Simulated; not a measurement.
**MgTe: second-harmonic generation and kin**

How strongly does MgTe double the frequency of light?

Program: an electronic-structure code. Level of theory: DFT, PBE, plane-wave PAW, default files, scalar-relativistic, independent-particle optical response without local fields. Results are calculated unless marked as measured.

### 1. Set-up

The structure is cubic, space group F-43m (No. 216). Conventional cell: a = 6.464 Å, b = 6.464 Å, c = 6.464 Å, α = 90.00°, β = 90.00°, γ = 90.00°. Nearest to Te lie 4 Mg at 2.80 Å. Mg has 4 Te at 2.80 Å nearest. Farther neighbours and most contacts between anions are not listed.

### 2. Ground state and bands

The self-consistent density comes first; it also tells whether there is a gap, which decides the occupations and the need for a Drude term.

This step: DFT, PBE, plane-wave PAW, default files, scalar-relativistic, ground state.

input.yaml

```yaml
crystal:
  lattice:
    - [0.0, 3.2319988239, 3.2319988239]
    - [3.2319988239, 0.0, 3.2319988239]
    - [3.2319988239, 3.2319988239, 0.0]
  atoms:
    - { symbol: Te, position: [0.25, 0.25, 0.25] }
    - { symbol: Mg, position: [0.0, 0.0, 0.0] }
kpoints:
  mp_grid: { grid: [6, 6, 6] }
  band_path:
    path:
      - [[0.0, 0.0, 0.0], [0.5, 0.0, 0.5], [0.5, 0.25, 0.75], [0.375, 0.375, 0.75], [0.0, 0.0, 0.0], [0.5, 0.5, 0.5], [0.625, 0.25, 0.625], [0.5, 0.25, 0.75], [0.5, 0.5, 0.5], [0.375, 0.375, 0.75]]
      - [[0.625, 0.25, 0.625], [0.5, 0.0, 0.5]]
    npoints: 6
scf:
  occupations: { method: fermi_dirac, width: 0.05 }
  n_extra_bands: 6
hamiltonian:
  xc: pbe
  pseudopotentials: { kind: paw }
output:
  forces: true
  stress: true
  populations: true
  write_bands: true
  write_density: true
  write_potential: true
  elf: true
  volumetric_format: npy
```

Started as:

```bash
> dft run input.yaml --threads 4 --pin off --max-ram 8192MiB --backend cpu --events-out ev --progress --plain --runs-dir out
```

Numbers of over 12 decimals in the logs are rounded to 6 here.

Log:

```text
[...]
Crystal: 2 atoms, lattice volume = 67.522 Å³
Basis set: ecut = 420 eV, 1363 PW (Γ), exchange–correlation on 64×64×64 points (8 copies of the dense FFT grid, shifted against one another)
Bands: 19, of which v1, the nominal top of the filled ones, is band 13 counted from 1 (12 counted from 0)
[...]
Space group: F-43m (ITA 216), of the structure as read, at distance tolerance 4.1e-5 Å
k-points: 16 of 216 (time reversal used)
[...]
preconditioner: auto → none  [insulator: Δε(μ)=2.409 eV  Ē_g=10.321 eV  σ=0.050 eV  W_gap=1.00  n_scr=14 (ndim 8)  ℏωp=12.8 eV  f_vac=0.114  D(μ)=0.00/eV (n_scr^D=0)  ε∞_Penn≈2.5]
[...]
SCF 1 converged in 6 iterations: F = -8905.518843 eV  dr2 = 5.33e-10
[...]
SCF converged after 6 iterations
Free energy (F): -8905.518843 eV
[...]
Fermi energy:    5.551359 eV
[...]
```

The job ended after 1.5 s (4 threads of Intel Xeon Platinum 8259CL at 2.50GHz (Skylake/Cascade Lake), shared host; peak memory 0.57 GiB).

Read-outs, printed or worked out from the files:

| Quantity | Value |
| --- | --- |
| free energy | -8905.5188 eV |
| Fermi energy | 5.551 eV |
| gap by band count | 2.420 eV |
| electrons | 26 |
| symmetry operations | 24 |
| pressure | 0.7437 GPa |
| gap on the k-mesh | 2.420 eV |
| volume | 67.52 Å³ |
| gap on the path | 2.420 eV |
| least direct gap on the path | 2.420 eV |

There is a gap, 2.42 eV on the path. The cell is left with a pressure of 0.7 GPa, as it stands unrelaxed at this level.

### 3. Spectrum

The spectrum is a sum over vertical transitions between filled and empty bands at the fixed density, so many empty bands are needed.

This step: DFT, PBE, plane-wave PAW, default files, scalar-relativistic, independent-particle optical response without local fields.

input.yaml, the sections that differ from step 2:

```yaml
kpoints:
  mp_grid: { grid: [6, 6, 6] }
scf:
  occupations: { method: fixed }
output:
  optics:
    e_range: [0, 20]
    de: 0.05
    sigma: 0.1
    nscf_kmesh: { grid: [8, 8, 8] }
    bands: { spectra_wanted_up_to: 20 }
# crystal, hamiltonian: as in step 2
```

Log:

```text
[...]
Crystal: 2 atoms, lattice volume = 67.522 Å³
Basis set: ecut = 420 eV, 1363 PW (Γ)
Bands: 17, of which v1, the nominal top of the filled ones, is band 13 counted from 1 (12 counted from 0)
Symmetry: 24 space group operations
[...]
k-points: 16 of 216 (time reversal used)
[...]
SCF iter   1: F=—  HF=-8905.520439 eV  |F-HF|=—  |Δ(HF+E_count)|=         —  Δρ=8.30e-4  dr2=8.48e-4  ethr=1.77e-3  ⟨swp⟩=5.0  Hψ=1232  notcnv=0  defer=28
[...]
SCF iter   7: F=-8905.518861 eV  HF=-8905.518861 eV  |F-HF|=0.00e0  |Δ(HF+E_count)|=   1.66e-9  Δρ=1.50e-7  dr2=9.13e-12  ethr=1.00e-12  ⟨swp⟩=5.4  Hψ=1348  notcnv=0
SCF 1 converged in 7 iterations: F = -8905.518861 eV  dr2 = 9.13e-12
[...]
NSCF: frozen V_eff on 29 k-points
output.optics: what the bands over the 44 summed would add to eps1, eps2 and the energy-loss function is held between a lower and an upper bound (6 Lanczos steps). eps1, eps2 and their loss function (loss_summed_bands) are given on every row as the summed bands alone make them. Along an axis, on a row where the two bounds hold the loss function to about 1 % of the greater of itself and 0.5 % of |1/eps|, its cell (loss_completed) is given, with the completed eps1 and eps2 that it is formed of (a cell that is left empty reads nan in the table and null in the record). The two bounds hold it so along every axis on all 401 rows up to 20.000 eV. [rest of the remark cut]
SCF converged after 7 iterations
Free energy (F): -8905.518861 eV
[...]
Internal energy: -8905.518861 eV  (E = F + TS)
E sigma→0 (E₀):  -8905.518861 eV
Fermi energy:    4.300827 eV
[...]
--- Band table (eV; the first three rows and the last of 16) ---
  k-point 0: bands = [... 9 lower, -5.8806, 4.3008, 4.3008, 4.3008, 6.7210, 9.7730, 9.7730, 9.7730]
  k-point 1: bands = [... 9 lower, -5.7515, 3.1209, 4.1832, 4.1832, 7.6006, 9.8112, 10.0296, 10.0296]
  k-point 2: bands = [... 9 lower, -5.4607, 1.6823, 3.9772, 3.9772, 7.6665, 10.0084, 10.0084, 11.1815]
  k-point 15: bands = [... 9 lower, -5.0892, 1.4988, 2.6355, 2.9244, 8.2230, 9.0366, 11.4066, 11.8056]
```

Run time: 8.8 s. Hardware: 4 threads; peak memory 0.93 GiB; 32 s of CPU time.

Numbers from this step:

* electronic dielectric constant ε∞, mean over x, y and z (by symmetry where fewer were run): 6.053
* absorption onset, first axis (α over 10⁴ cm⁻¹, or the direct gap if that lies higher): 2.451 eV
* main peak of Im epsilon, first axis: 4.625 eV
* centre of weight of the strongest loss peak in the window: 13.83 eV
* photocurrent from vertical transitions in a film 500 nm thick on a perfect mirror (two passes), AM1.5G, no front reflection, all carriers collected: 6.629 mA/cm²
* least direct gap on the mesh: 2.420 eV
* bands summed: 44
* spectra valid up to: 28.46 eV
* program's estimate of the k-sum error in Im epsilon: 0.13 %
* electrons in the f-sum: 14.51

Im ε, any direction against photon energy; read off at these points:

```tsv
photon energy (eV)	Im ε, any direction
2.00	0
2.50	0.363
3.00	1.06
3.50	2.02
4.00	7.46
4.50	17.5
4.60	21.7
5.00	11.0
5.50	6.42
6.00	9.97
6.50	6.56
7.00	4.05
7.50	3.14
8.00	2.49
8.50	1.96
9.00	1.34
9.50	1.03
10.00	0.945
10.50	0.602
11.00	0.486
11.50	0.431
12.00	0.444
12.50	0.410
13.00	0.409
13.50	0.389
14.00	0.320
14.50	0.455
15.00	0.314
15.50	0.255
16.00	0.228
16.50	0.219
17.00	0.189
17.50	0.170
18.00	0.159
18.50	0.137
19.00	0.117
19.50	0.121
20.00	0.110
```

The most distinct maxima of the Im ε, any direction lie at 4.60 and 6.05 eV, the highest at 4.6 eV. 

### 4. Second-order susceptibility

Perturbation theory gives the static χ(2) as a third derivative of the energy, with local fields and without empty bands; it vanishes with a centre of inversion.

This step: DFT, PBE, plane-wave PAW, default files, scalar-relativistic, static second-order response by perturbation theory.

input.yaml, the sections that differ from step 3:

```yaml
dielectric:
  raman: true
# crystal, kpoints, scf, hamiltonian: as in step 3
# output: removed
```

Log:

```text
[...]
Crystal: 2 atoms, lattice volume = 67.522 Å³
Basis set: ecut = 420 eV, 1363 PW (Γ), exchange–correlation on 64×64×64 points (8 copies of the dense FFT grid, shifted against one another)
Bands: 17, of which v1, the nominal top of the filled ones, is band 13 counted from 1 (12 counted from 0)
[...]
k-points: 46 of 216 (irreducible under 4 space group operations, time reversal used)
[...]
SCF 1 converged in 7 iterations: F = -8905.518843 eV  dr2 = 1.56e-11
[...]
DFPT response loops at Γ: preconditioner auto → none (the input reference at scf.mixing.eps_inf says where Resta's filter doesn't serve); β = 0.50; Broyden in place of MSR1
[...]
Bands: 14, of which v1, the nominal top of the filled ones, is band 13 counted from 1 (12 counted from 0)
k-points: 60
[...]
SCF 1 converged in 5 iterations: F = -8905.518481 eV  dr2 = 1.52e-11
[...]
SCF converged after 7 iterations
Free energy (F): -8905.518843 eV
[...]
Fermi energy:    4.300809 eV
[...]
ε∞ (high-frequency dielectric tensor):
[...]
solved inside a basis spanned on kpoints, on 8×8×8 k-points transformed towards the longest dipole: ε∞ is read to err by 1.4e-2, Z* by 1.7e-2 e (field_mesh: kpoints solves on kpoints); Z* is corrected for what the basis lacks
[...]
```

The job ended after 61 s (4 threads; peak memory 1.1 GiB; 3.9 min of CPU time).

This step gave:

```
largest chi(2) component at low energy : 33.33 pm/V
```

Static second-order susceptibility; symmetry ties some of these components together. Chi2, by row:

```tsv
component	χ(2) (pm/V)	d (pm/V)
xyz	33.33	16.66
```

### 5. Outcome

- gap on the path: 2.42 eV
- least direct gap on the path: 2.42 eV
- electronic dielectric constant ε∞, mean over x, y and z (by symmetry where fewer were run) (independent particles): 6.05
- absorption onset, first axis (α over 10⁴ cm⁻¹, or the direct gap if that lies higher): 2.45 eV
- main peak of Im epsilon, first axis: 4.62 eV
- centre of weight of the strongest loss peak in the window, first axis: 13.8 eV
- photocurrent from vertical transitions in a film 500 nm thick on a perfect mirror (two passes), AM1.5G, no front reflection, all carriers collected: 6.63 mA/cm²
- largest chi(2) component at low energy (second-order susceptibility): 33.3 pm/V

In words: The largest component at low energy is 33.3 pm/V. In the base spectrum excitons and phonon-assisted transitions are missing, and so are local fields; PBE gaps are as a rule too small, which pulls the onset down and ε∞ up. In the base run ε includes the program's bounded estimate of what the bands above those summed add. Spin-orbit coupling is left out although heavy atoms are present.

[Logs are printed without paths, hosts, clocks, repeated set-up lines and the standing remarks that a program may print on its own settings, such as how far it seeks lower states.]

[Hosts, paths, dates, database ids (printed as entryN), source tags and the programs' standing remarks are cut or masked in the printed files.]
